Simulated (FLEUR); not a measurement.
# Magnetic state of NiS from several starts, part 2 of 3

Aim: find out whether NiS carries moments, and which collinear order costs least.

FLEUR MaX-R8.1; PBE with U = 6 eV on Ni d; all-electron FLAPW, Dirac cores, scalar-relativistic bands.

So far, largest spin moment in the muffin-tin sphere (μB): step 2 (order 1, typed as ferro ++) 1.61.

The database entry behind the starting cell differs from later determinations by our own check (about 0.4 % short), so it need not match the best structure at ambient conditions.

### Step 4. Start 3: antiferro q=(0,0,1/2) +-+-

An opposed order shows whether neighbours prefer unlike signs.

This order needs a doubled cell of 8 atoms. The mesh is halved along the doubled vector, so that both cells sample the same points. The k list default-1 (kpts.xml, not shown) is a Γ-centred 8×8×2 mesh.

File inp.xml:

```
<?xml version="1.0" encoding="UTF-8" standalone="no"?>
<fleurInput fleurInputVersion="0.39">
   <comment>
      NiS
   </comment>
   <calculationSetup>
      <cutoffs Kmax="4.31" Gmax="12.9" GmaxXC="12.9" numbands="0"/>
      <scfLoop itmax="120" minDistance="0.0001" maxIterBroyd="15" imix="Anderson" alpha="0.05" precondParam="0.0" spinf="2.0" sdNocoIR="T"/>
      <coreElectrons ctail="T" frcor="F" kcrel="0" coretail_lmax="0"/>
      <xcFunctional name="pbe" relativisticCorrections="F"/>
      <magnetism jspins="2"/>
      <soc l_soc="F" theta="0.0" phi="0.0" spav="F"/>
      <expertModes spex="0" secvar="F"/>
      <geometryOptimization l_f="F" forcealpha="1.0" forcemix="BFGS" epsdisp="0.00001" epsforce="0.00001"/>
      <ldaU l_linMix="F" mixParam="0.05" spinf="1.0"/>
   </calculationSetup>
   <cell>
      <bzIntegration valenceElectrons="96.0" mode="hist" fermiSmearingEnergy="0.00183747">
         <kPointListSelection listName="default-1"/>
         <xi:include xmlns:xi="http://www.w3.org/2001/XInclude" href="kpts.xml"> </xi:include>
      </bzIntegration>
      <xi:include xmlns:xi="http://www.w3.org/2001/XInclude" href="sym.xml"> </xi:include>
      <bulkLattice scale="1.0">
         <bravaisMatrix>
            <row-1>    6.4723119767927937    -0.0000000000188973     0.0000000000000000</row-1>
            <row-2>   -3.2361559883963968     5.6051865931226841     0.0000000000000000</row-2>
            <row-3>    0.0000000000000000     0.0000000000000000    20.1822750107279987</row-3>
         </bravaisMatrix>
      </bulkLattice>
   </cell>
   <atomSpecies>
      <species name="Nickel (Ni2.000" element="Ni" atomicNumber="28">
         <mtSphere radius="2.46" gridPoints="813" logIncrement="0.015"/>
         <atomicCutoffs lmax="10" lnonsphr="8"/>
         <electronConfig flipSpins="F">
            <coreConfig>(1s1/2) (2s1/2) (2p1/2) (2p3/2)</coreConfig>
            <valenceConfig>(3s1/2) (3p1/2) (3p3/2) (4s1/2) (3d3/2) (3d5/2)</valenceConfig>
            <stateOccupation state="(3d3/2)" spinUp="2.0" spinDown="1.2"/>
            <stateOccupation state="(3d5/2)" spinUp="3.0" spinDown="1.8"/>
         </electronConfig>
         <energyParameters s="4" p="4" d="3" f="4"/>
         <ldaU l="2" U="6.0" J="0.0" l_amf="F"/>
         <lo type="SCLO" l="0" n="3" eDeriv="0"/>
         <lo type="SCLO" l="1" n="3" eDeriv="0"/>
      </species>
      <species name="Nickel (Ni-2.000" element="Ni" atomicNumber="28">
         <mtSphere radius="2.46" gridPoints="813" logIncrement="0.015"/>
         <atomicCutoffs lmax="10" lnonsphr="8"/>
         <electronConfig flipSpins="F">
            <coreConfig>(1s1/2) (2s1/2) (2p1/2) (2p3/2)</coreConfig>
            <valenceConfig>(3s1/2) (3p1/2) (3p3/2) (4s1/2) (3d3/2) (3d5/2)</valenceConfig>
            <stateOccupation state="(3d3/2)" spinUp="1.2" spinDown="2.0"/>
            <stateOccupation state="(3d5/2)" spinUp="1.8" spinDown="3.0"/>
         </electronConfig>
         <energyParameters s="4" p="4" d="3" f="4"/>
         <ldaU l="2" U="6.0" J="0.0" l_amf="F"/>
         <lo type="SCLO" l="0" n="3" eDeriv="0"/>
         <lo type="SCLO" l="1" n="3" eDeriv="0"/>
      </species>
      <species name="Sulfur (S)" element="S" atomicNumber="16">
         <mtSphere radius="1.74" gridPoints="575" logIncrement="0.02"/>
         <atomicCutoffs lmax="6" lnonsphr="4"/>
         <electronConfig flipSpins="F">
            <coreConfig>(1s1/2) (2s1/2) (2p1/2) (2p3/2)</coreConfig>
            <valenceConfig>(3s1/2) (3p1/2) (3p3/2)</valenceConfig>
            <stateOccupation state="(3p1/2)" spinUp="0.666667" spinDown="0.666667"/>
            <stateOccupation state="(3p3/2)" spinUp="1.333333" spinDown="1.333333"/>
         </electronConfig>
         <energyParameters s="3" p="3" d="3" f="4"/>
      </species>
   </atomSpecies>
   <atomGroups>
      <atomGroup species="Nickel (Ni2.000">
         <relPos label="                   1">.0000000000 .0000000000 .0000000000</relPos>
         <relPos label="                   3">.0000000000 .0000000000 1.000/4.000</relPos>
         <force calculate="T" relaxXYZ="TTT"/>
      </atomGroup>
      <atomGroup species="Nickel (Ni-2.000">
         <relPos label="                   2">.0000000000 .0000000000 1.000/2.000</relPos>
         <relPos label="                   4">.0000000000 .0000000000 -1.000/4.000</relPos>
         <force calculate="T" relaxXYZ="TTT"/>
      </atomGroup>
      <atomGroup species="Sulfur (S)">
         <relPos label="                   5">1.000/3.000 -1.000/3.000 1.000/8.000</relPos>
         <force calculate="T" relaxXYZ="TTT"/>
      </atomGroup>
      <atomGroup species="Sulfur (S)">
         <relPos label="                   6">1.000/3.000 -1.000/3.000 -3.000/8.000</relPos>
         <force calculate="T" relaxXYZ="TTT"/>
      </atomGroup>
      <atomGroup species="Sulfur (S)">
         <relPos label="                   7">-1.000/3.000 1.000/3.000 3.000/8.000</relPos>
         <relPos label="                   8">-1.000/3.000 1.000/3.000 -1.000/8.000</relPos>
         <force calculate="T" relaxXYZ="TTT"/>
      </atomGroup>
   </atomGroups>
   <output dos="F" band="F" slice="F">
      <bandDOS minEnergy="-.5*Htr" maxEnergy="0.5*Htr" sigma="0.015" storeEVData="T"/>
      <plotting iplot="0" polar="F">
         <plot TwoD="T" vec1="  1.0  0.0  0.0" vec2="  0.0  1.0  0.0" vec3="  0.0  0.0  1.0" zero="  0.0  0.0  0.0" file="plot"/>
      </plotting>
      <moessbauerParams electricFieldGradient="F" isomerShift="F" coreHyperfine="F" valenceHyperfine="F"/>
   </output>
</fleurInput>
```

File crystal.txt:

```
NiS
&input film=F cartesian=F /
3.42500000002  -0.00000000001  0.00000000000
-1.71250000001  2.96613700798  0.00000000000
0.00000000000  0.00000000000  10.68000000000
1.8897261246
1.0 1.0 1.0

8
28 0.00000000000  0.00000000000  0.00000000000 : 2.000
28 0.00000000000  0.00000000000  0.50000000000 : -2.000
28 0.00000000000  0.00000000000  0.25000000000 : 2.000
28 0.00000000000  0.00000000000  0.75000000000 : -2.000
16 0.33333333333  0.66666666667  0.12500000000
16 0.33333333333  0.66666666667  0.62500000000
16 0.66666666667  0.33333333333  0.37500000000
16 0.66666666667  0.33333333333  0.87500000000

&kpt div1=8 div2=8 div3=2 gamma=T /
```

Launch:

```console
$ OMP_NUM_THREADS=1 inpgen -f crystal.txt > inpgen.log  # inp.xml is then edited as shown
$ OMP_NUM_THREADS=1 mpirun -n 4 fleur_MPI > fleur.log
```

Log:

```text
[banner, memory and clock lines left out]
Welcome to FLEUR        (www.flapw.de)
      MaX-Release 8.1          (www.max-centre.eu)

 ========== k-point set info ==========
 Selected k-point list: default-1
 k-point list type: mesh
 8 x 8 x 2
 Number of k points: 20

 [... set-up left out ...]
 no density matrix found ... skipping LDA+U
 Reset of history
 Iteration:     1   Distance:      34.82350607 me/bohr^3
 Iteration:     2   Distance:      34.07270433 me/bohr^3
 Iteration:     3   Distance:      29.52574065 me/bohr^3
 Iteration:     4   Distance:      23.25971355 me/bohr^3
[...]
[... left out ...]
            <freeEnergy value="-7679.8164813970"/>
            <extrapolationTo0K value="-7679.8164813970"/>
         </totalEnergy>
         [... left out ...]
         <ldaUDensityMatrixConvergence>
            <distance spin="1" distance="0.000002"/>
            <distance spin="2" distance="0.000003"/>
         </ldaUDensityMatrixConvergence>
         <densityConvergence units="me/bohr^3">
            <chargeDensity spin="1" distance="0.0000524837"/>
            <chargeDensity spin="2" distance="0.0000602919"/>
            <overallChargeDensity distance="0.0000862051"/>
            <spinDensity distance="0.0000731299"/>
         </densityConvergence>
      </iteration>
```

The job ended after 4.1 min (4 MPI ranks of Intel Xeon 6975P-C (Granite Rapids), shared host; peak memory 0.64 GiB).

Spin moment in the muffin-tin sphere by atom:

```
atom  spin moment in the muffin-tin sphere (μB)
 Ni1                                       1.47
 Ni2                                      -1.47
 Ni3                                       1.47
 Ni4                                      -1.47
  S5                                       0.17
  S6                                      -0.17
  S7                                       0.00
  S8                                       0.00
```

This step gave:

- free energy: -208978.4526 eV
- program's band gap on this mesh (in a metal only a level spacing): 0.9761 eV
- magnetization: 0 μB
- final state: antiferromagnetic

It lies 142 meV a seeded atom under the first start, and its largest moment is 1.47 μB against 1.61 μB.

### Step 5. Start 4: antiferro q=(0,1/2,0) +-+-

Reversing part of the moments tests the sign of the couplings between them.

The cell is doubled to 8 atoms to hold this order. The mesh is halved along the doubled vector, so that both cells sample the same points. The k list default-1 (kpts.xml, not shown) is a Γ-centred 8×4×4 mesh.

inp.xml, as its differences from that of step 4:

```diff
@@ -24,5 +24,5 @@
          <bravaisMatrix>
-            <row-1>    6.4723119767927937    -0.0000000000188973     0.0000000000000000</row-1>
-            <row-2>   -3.2361559883963968     5.6051865931226841     0.0000000000000000</row-2>
-            <row-3>    0.0000000000000000     0.0000000000000000    20.1822750107279987</row-3>
+            <row-1>    6.4723119767549990     0.0000000000000000     0.0000000000000000</row-1>
+            <row-2>   -6.4723119767549990    11.2103731863209575     0.0000000000000000</row-2>
+            <row-3>    0.0000000000000000     0.0000000000000000    10.0911375053639993</row-3>
          </bravaisMatrix>
@@ -74,3 +74,3 @@
          <relPos label="                   1">.0000000000 .0000000000 .0000000000</relPos>
-         <relPos label="                   3">.0000000000 .0000000000 1.000/4.000</relPos>
+         <relPos label="                   3">.0000000000 .0000000000 1.000/2.000</relPos>
          <force calculate="T" relaxXYZ="TTT"/>
@@ -78,4 +78,4 @@
       <atomGroup species="Nickel (Ni-2.000">
-         <relPos label="                   2">.0000000000 .0000000000 1.000/2.000</relPos>
-         <relPos label="                   4">.0000000000 .0000000000 -1.000/4.000</relPos>
+         <relPos label="                   2">.0000000000 1.000/2.000 .0000000000</relPos>
+         <relPos label="                   4">.0000000000 1.000/2.000 1.000/2.000</relPos>
          <force calculate="T" relaxXYZ="TTT"/>
@@ -83,3 +83,4 @@
       <atomGroup species="Sulfur (S)">
-         <relPos label="                   5">1.000/3.000 -1.000/3.000 1.000/8.000</relPos>
+         <relPos label="                   5">1.000/3.000 1.000/3.000 1.000/4.000</relPos>
+         <relPos label="                   8">-1.000/3.000 -1.000/3.000 -1.000/4.000</relPos>
          <force calculate="T" relaxXYZ="TTT"/>
@@ -87,8 +88,4 @@
       <atomGroup species="Sulfur (S)">
-         <relPos label="                   6">1.000/3.000 -1.000/3.000 -3.000/8.000</relPos>
-         <force calculate="T" relaxXYZ="TTT"/>
-      </atomGroup>
-      <atomGroup species="Sulfur (S)">
-         <relPos label="                   7">-1.000/3.000 1.000/3.000 3.000/8.000</relPos>
-         <relPos label="                   8">-1.000/3.000 1.000/3.000 -1.000/8.000</relPos>
+         <relPos label="                   6">1.000/3.000 -1.000/6.000 1.000/4.000</relPos>
+         <relPos label="                   7">-1.000/3.000 1.000/6.000 -1.000/4.000</relPos>
          <force calculate="T" relaxXYZ="TTT"/>
```

File crystal.txt:

```
NiS
&input film=F cartesian=F /
3.42500000000  0.00000000000  0.00000000000
-3.42500000000  5.93227401600  0.00000000000
0.00000000000  0.00000000000  5.34000000000
1.8897261246
1.0 1.0 1.0

8
28 0.00000000000  0.00000000000  0.00000000000 : 2.000
28 0.00000000000  0.50000000000  0.00000000000 : -2.000
28 0.00000000000  0.00000000000  0.50000000000 : 2.000
28 0.00000000000  0.50000000000  0.50000000000 : -2.000
16 0.33333333340  0.33333333340  0.25000000000
16 0.33333333335  0.83333333335  0.25000000000
16 0.66666666665  0.16666666665  0.75000000000
16 0.66666666660  0.66666666660  0.75000000000

&kpt div1=8 div2=4 div3=4 gamma=T /
```

Log:

```text
[banner, memory and clock lines left out]
Welcome to FLEUR        (www.flapw.de)
      MaX-Release 8.1          (www.max-centre.eu)

 ========== k-point set info ==========
 Selected k-point list: default-1
 k-point list type: mesh
 0 x 0 x 0
 Number of k points: 56

 [... set-up left out ...]
 no density matrix found ... skipping LDA+U
 Reset of history
 Iteration:     1   Distance:      34.79296755 me/bohr^3
 Iteration:     2   Distance:      34.29677677 me/bohr^3
 Iteration:     3   Distance:      29.91056349 me/bohr^3
 Iteration:     4   Distance:      23.44521925 me/bohr^3
[...]
[... left out ...]
            <freeEnergy value="-7679.8125634691"/>
            <extrapolationTo0K value="-7679.8124888525"/>
         </totalEnergy>
         [... left out ...]
         <ldaUDensityMatrixConvergence>
            <distance spin="1" distance="0.000056"/>
            <distance spin="2" distance="0.000058"/>
         </ldaUDensityMatrixConvergence>
         <densityConvergence units="me/bohr^3">
            <chargeDensity spin="1" distance="0.0003507289"/>
            <chargeDensity spin="2" distance="0.0003504933"/>
            <overallChargeDensity distance="0.0005459161"/>
            <spinDensity distance="0.0004401003"/>
         </densityConvergence>
      </iteration>
```

It took 7.5 min on 4 MPI ranks; peak memory 0.77 GiB.

The run was cut off at its time limit.

After 37 cycles the density distance stands at 5.5e-4 me/bohr³, still falling.

### Step 6. Run 5 (antiferro +-)

Another pattern of signs weighs the neighbour shells otherwise.

The k list default-1 (kpts.xml, not shown) is a Γ-centred 8×8×4 mesh.

inp.xml, as its differences from that of step 5:

```diff
@@ -17,3 +17,3 @@
    <cell>
-      <bzIntegration valenceElectrons="96.0" mode="hist" fermiSmearingEnergy="0.00183747">
+      <bzIntegration valenceElectrons="48.0" mode="hist" fermiSmearingEnergy="0.00183747">
          <kPointListSelection listName="default-1"/>
@@ -24,4 +24,4 @@
          <bravaisMatrix>
-            <row-1>    6.4723119767549990     0.0000000000000000     0.0000000000000000</row-1>
-            <row-2>   -6.4723119767549990    11.2103731863209575     0.0000000000000000</row-2>
+            <row-1>    6.4723119767927937    -0.0000000000188973     0.0000000000000000</row-1>
+            <row-2>   -3.2361559883963968     5.6051865931226841     0.0000000000000000</row-2>
             <row-3>    0.0000000000000000     0.0000000000000000    10.0911375053639993</row-3>
@@ -74,3 +74,2 @@
          <relPos label="                   1">.0000000000 .0000000000 .0000000000</relPos>
-         <relPos label="                   3">.0000000000 .0000000000 1.000/2.000</relPos>
          <force calculate="T" relaxXYZ="TTT"/>
@@ -78,4 +77,3 @@
       <atomGroup species="Nickel (Ni-2.000">
-         <relPos label="                   2">.0000000000 1.000/2.000 .0000000000</relPos>
-         <relPos label="                   4">.0000000000 1.000/2.000 1.000/2.000</relPos>
+         <relPos label="                   2">.0000000000 .0000000000 1.000/2.000</relPos>
          <force calculate="T" relaxXYZ="TTT"/>
@@ -83,9 +81,4 @@
       <atomGroup species="Sulfur (S)">
-         <relPos label="                   5">1.000/3.000 1.000/3.000 1.000/4.000</relPos>
-         <relPos label="                   8">-1.000/3.000 -1.000/3.000 -1.000/4.000</relPos>
-         <force calculate="T" relaxXYZ="TTT"/>
-      </atomGroup>
-      <atomGroup species="Sulfur (S)">
-         <relPos label="                   6">1.000/3.000 -1.000/6.000 1.000/4.000</relPos>
-         <relPos label="                   7">-1.000/3.000 1.000/6.000 -1.000/4.000</relPos>
+         <relPos label="                   3">1.000/3.000 -1.000/3.000 1.000/4.000</relPos>
+         <relPos label="                   4">-1.000/3.000 1.000/3.000 -1.000/4.000</relPos>
          <force calculate="T" relaxXYZ="TTT"/>
```

File crystal.txt:

```
NiS
&input film=F cartesian=F /
3.42500000002  -0.00000000001  0.00000000000
-1.71250000001  2.96613700798  0.00000000000
0.00000000000  0.00000000000  5.34000000000
1.8897261246
1.0 1.0 1.0

4
28 0.00000000000  0.00000000000  0.00000000000 : 2.000
28 0.00000000000  0.00000000000  0.50000000000 : -2.000
16 0.33333333333  0.66666666667  0.25000000000
16 0.66666666667  0.33333333333  0.75000000000

&kpt div1=8 div2=8 div3=4 gamma=T /
```

Log:

```text
[banner, memory and clock lines left out]
Welcome to FLEUR        (www.flapw.de)
      MaX-Release 8.1          (www.max-centre.eu)

 ========== k-point set info ==========
 Selected k-point list: default-1
 k-point list type: mesh
 0 x 0 x 0
 Number of k points: 36

 [... set-up left out ...]
 no density matrix found ... skipping LDA+U
 Reset of history
 Iteration:     1   Distance:      34.55174500 me/bohr^3
 Iteration:     2   Distance:      32.77876053 me/bohr^3
 Iteration:     3   Distance:      28.64625844 me/bohr^3
 Iteration:     4   Distance:      24.64370630 me/bohr^3
[...]
[... left out ...]
            <freeEnergy value="-3839.9143890443"/>
            <extrapolationTo0K value="-3839.9143890443"/>
         </totalEnergy>
         [... left out ...]
         <ldaUDensityMatrixConvergence>
            <distance spin="1" distance="0.000001"/>
            <distance spin="2" distance="0.000001"/>
         </ldaUDensityMatrixConvergence>
         <densityConvergence units="me/bohr^3">
            <chargeDensity spin="1" distance="0.0000281105"/>
            <chargeDensity spin="2" distance="0.0000255450"/>
            <overallChargeDensity distance="0.0000407629"/>
            <spinDensity distance="0.0000349840"/>
         </densityConvergence>
      </iteration>
```

Elapsed: 42 s, on 4 MPI ranks; peak memory 0.34 GiB; 2.8 min of CPU time.

This step gave:

- free energy: -104489.3936 eV
- program's band gap on this mesh (in a metal only a level spacing): 1.456 eV
- magnetization: 0 μB
- final state: antiferromagnetic
- largest moment: 1.386 μB

It lies 226 meV a seeded atom under the first start, and its largest moment is 1.39 μB against 1.61 μB.

(Continued in part 3 of 3.)

[Logs and program files are shortened in this print: banners, set-up blocks, solver, clock and traceback lines can be left out without a mark of their own.]

[Logs are printed without paths, hosts, clocks, repeated set-up lines and the standing remarks that a program may print on its own settings, such as how far it seeks lower states.]

[Hosts, paths, dates, database ids (printed as entryN), source tags and the programs' standing remarks are cut or masked in the printed files.]

[Where a cell is said to come from a database of computed structures, the database is the Materials Project.]
